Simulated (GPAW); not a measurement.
# A GW chain in GPAW: Na2S (Fm-3m), part 2 of 2

Wanted: ground state, empty states, screening and self-energy for Na2S (Fm-3m).

GPAW 26.7.0; PBE and many-body steps on it, plane waves. Known limits of the many-body steps: not at the basis limit.

So far. Step 3 (Bands along the symmetry lines): The gap is 2.490 eV, as in the run before at this level. Step 4 (Empty states on the mesh, 4×4×4 mesh, 123 bands): On this mesh the gap is 2.490 eV.

The database entry behind the starting cell differs from later determinations by our own check (about 0.15 % long), so it need not match the best structure at ambient conditions.

### 5. Screening and self-energy, 4×4×4 mesh, 113 bands, screening to 80 eV

G0W0 replaces the xc potential by the self-energy, built once from these orbitals. Only a window of levels is corrected, while the sums run over the empty bands that the input names.

This step: G0W0 on PBE, plane waves, PAW.

Input file run.py:

```python
import json
import numpy as np
from gpaw.mpi import world
from gpaw.response.g0w0 import G0W0

gw = G0W0('full.gpw',
    filename='gw',
    kpts=[0],
    bands=(8, 12),
    ecut=80,
    nbands=113,
    integrate_gamma='WS',
    ppa=True)
gw.calculate()
res = {mode: {k: v for k, v in r.items() if k != 'sigma_eskwn'}
       for mode, r in gw.all_results.items()}

if world.rank == 0:
    with open('result.json', 'w') as f:
        json.dump(res, f, default=lambda x: x.tolist())
```

Command:

```
$ mpirun -n 4 gpaw python run.py
```

Numbers of over 12 decimals in the logs are rounded to 6 here.

Log:

```text
Using integrator: PointIntegrator
FrequencyGridDescriptor(from 0.000+0.000j to 0.000+27.211j eV, 2 points)
Nonperiodic BCs:  [False False False]
Using integrator: PointIntegrator
FrequencyGridDescriptor(from 0.000+0.000j to 0.000+27.211j eV, 2 points)
Nonperiodic BCs:  [False False False]
  ___  _ _ _
 |   || | | |
 | | || | | |
 |__ ||_____|
 |___|

BZ k-points: Symmetries present (total): 48

  [... matrices ...]
64 k-points: 4 x 4 x 4 Monkhorst-Pack grid + [1/8,1/8,1/8]
8 k-points in the irreducible part of the Brillouin zone
       k-points in crystal coordinates                weights
   0:     0.00000000    0.00000000    0.00000000          1/64
   1:     0.25000000    0.25000000    0.00000000          6/64
   2:     0.25000000    0.25000000    0.25000000          8/64
   3:     0.50000000    0.25000000   -0.25000000          6/64
   4:     0.50000000    0.25000000    0.25000000         12/64
   5:     0.50000000    0.50000000    0.00000000          3/64
   6:     0.50000000    0.50000000    0.25000000         24/64
   7:     0.50000000    0.50000000    0.50000000          4/64

Distributing spins, k-points and bands (1 x 1 x 4) over 4 processes
Number of blocks: 1

Quasi particle states:
k-points (IBZ indices): [0]
Band range: (8, 12)
  [... matrices ...]
Computational parameters:
Plane wave cut-off: 80 eV
Number of bands: 113
Coulomb cutoff: None
Broadening: 0.1 eV

fxc modes: GW
Kernel: RPA
Using Godby-Needs plasmon-pole approximation:
  Fitting energy: i*E0, E0 = 1.000 Hartree
Summing all q:

Calculating screened Coulomb potential
No Coulomb truncation
FrequencyGridDescriptor(from 0.000+0.000j to 0.000+27.211j eV, 2 points)
Removing empty qpoint cache files...

Calculating chi0 body with:
    Ground state adapter containing:
    Number of spins: 1
    Number of kpoints: 64
    Number of irreducible kpoints: 8
    Number of completely occupied states: 10
    Number of partially occupied states: 10
    Occupied states memory: 2.109375 M / cpu

    Linear response parametrization:
    q_c: [0.0, 0.0, 0.0]
    Number of frequency points: 2
    Planewave cutoff: 80.0
    Number of bands: 113
    Number of planewaves: 113
    Broadening (eta): 1e-06
    comm.size: 4
    kncomm.size: 4
    blockcomm.size: 1

    Memory estimate of potentially large arrays:
        chi0_wGG: 0.389679 M / cpu
Integrating chi0 body.

Symmetries of q_c:
    Direct symmetries (Uq -> q): 48
    Indirect symmetries (TUq -> q): 0
In total 48 allowed symmetries.

  [... matrices ...]
8 groups of equivalent kpoints. 87.5% reduction.

Integral kind: response function
Integrating chi0 head and wings.

Symmetries of q_c:
    Direct symmetries (Uq -> q): 48
    Indirect symmetries (TUq -> q): 0
In total 48 allowed symmetries.

  [... matrices ...]
8 groups of equivalent kpoints. 87.5% reduction.

Integral kind: response function wings

Calculating chi0 body with:
    Ground state adapter containing:
    Number of spins: 1
    Number of kpoints: 64
    Number of irreducible kpoints: 8
    Number of completely occupied states: 10
    Number of partially occupied states: 10
    Occupied states memory: 2.109375 M / cpu

    Linear response parametrization:
[... the further q-points ...]

Results:
f:      Occupation numbers
eps:     KS-eigenvalues [eV]
vxc:     KS vxc [eV]
exx:     Exact exchange [eV]
sigma:   Self-energies [eV]
dsigma:  Self-energy derivatives
Z:       Renormalization factors
qp:      QP-energies [eV]

k-point 0 (0): (0.000, 0.000, 0.000)                GW
band       f     eps     vxc     exx   sigma  dsigma       Z      qp
                                                                   GW
   8   1.000   0.267 -13.995 -17.273   1.852  -0.286   0.778  -0.841
   9   1.000   0.267 -13.995 -17.273   1.852  -0.286   0.778  -0.841
  10   0.000   2.757  -8.303  -4.961  -2.838  -0.200   0.834   3.177
  11   0.000   7.994  -9.177  -4.697  -3.424  -0.207   0.829   8.868
```

Run time: 35 s. Hardware: 4 MPI ranks of Arm Neoverse V1, shared host; peak memory 1.1 GiB; 2.1 min of CPU time.

This step gave:

- G0W0 gap on the points computed: 4.019 eV
- least direct G0W0 gap on the computed points: 4.019 eV
- Z at the valence top: 0.7776
- Z at the conduction bottom: 0.8335
- starting gap on the mesh: 2.490 eV
- k of the valence top: 0, 0, 0
- k of the conduction bottom: 0, 0, 0

The gap on the mesh goes from 2.49 eV to 4.02 eV, a correction of +1.53 eV.

Limits: finite bands, cutoff and mesh. v1 is the top filled band, c1 the lowest empty one. Levels before and after the correction, in eV, zero at the valence-band top of each column:

```
           conduction bottom  valence top
Kohn-Sham               2.49         0.00
     G0W0               4.02         0.00
```

```
             level  energy (eV)
Kohn-Sham  Γ v2-v1        0.000
Kohn-Sham     Γ c1        2.490
Kohn-Sham     Γ c2        7.726
     G0W0  Γ v2-v1        0.000
     G0W0     Γ c1        4.019
     G0W0     Γ c2        9.709
```

### 6. Where the time went

Times are wall times on 4 MPI ranks of Arm Neoverse V1, shared host, good to a factor of about two.

```
                          step   time  share  memory (GiB)
                  ground state  7.6 s   10 %          0.64
bands along the symmetry lines   12 s   16 %          0.69
      empty states on the mesh   21 s   28 %           1.4
     screening and self-energy   35 s   46 %           1.1
```

### 7. Results

```json
{
  "PBE gap": "2.49 eV, direct",
  "G0W0 gap on the mesh": "4.02 eV",
  "GW settings": "4×4×4 mesh, 113 bands, screening to 80 eV, Godby-Needs plasmon pole",
  "known limits": "not at the basis limit"
}
```

G0W0 moves the gap on the mesh from 2.49 eV to 4.02 eV (+1.53 eV), with Z of 0.78 and 0.83 at the edges. Only 1 of the mesh's irreducible points was corrected, so a valley elsewhere could overtake. The dearest step here is «screening and self-energy». Bands and cutoff are finite, so the gap is not at the basis limit. The miss can reach some tenths of an eV and take either sign; the mesh is an error of its own. These stock PAW sets were not made for GW. In the G0W0 run levels were corrected at 1 k point alone, so a gap called «on the mesh» is the least over those, and an edge elsewhere would be missed.

[Paths, hosts, dates, memory and timing lines, banners, echoed tables and standing remarks are left out of the program output.]

[Logs are printed without paths, hosts, clocks, repeated set-up lines and the standing remarks that a program may print on its own settings, such as how far it seeks lower states.]

[Runs of the session that timed out or met a known fault of the program may be left out.]

[Hosts, paths, dates, database ids (printed as entryN), source tags and the programs' standing remarks are cut or masked in the printed files.]
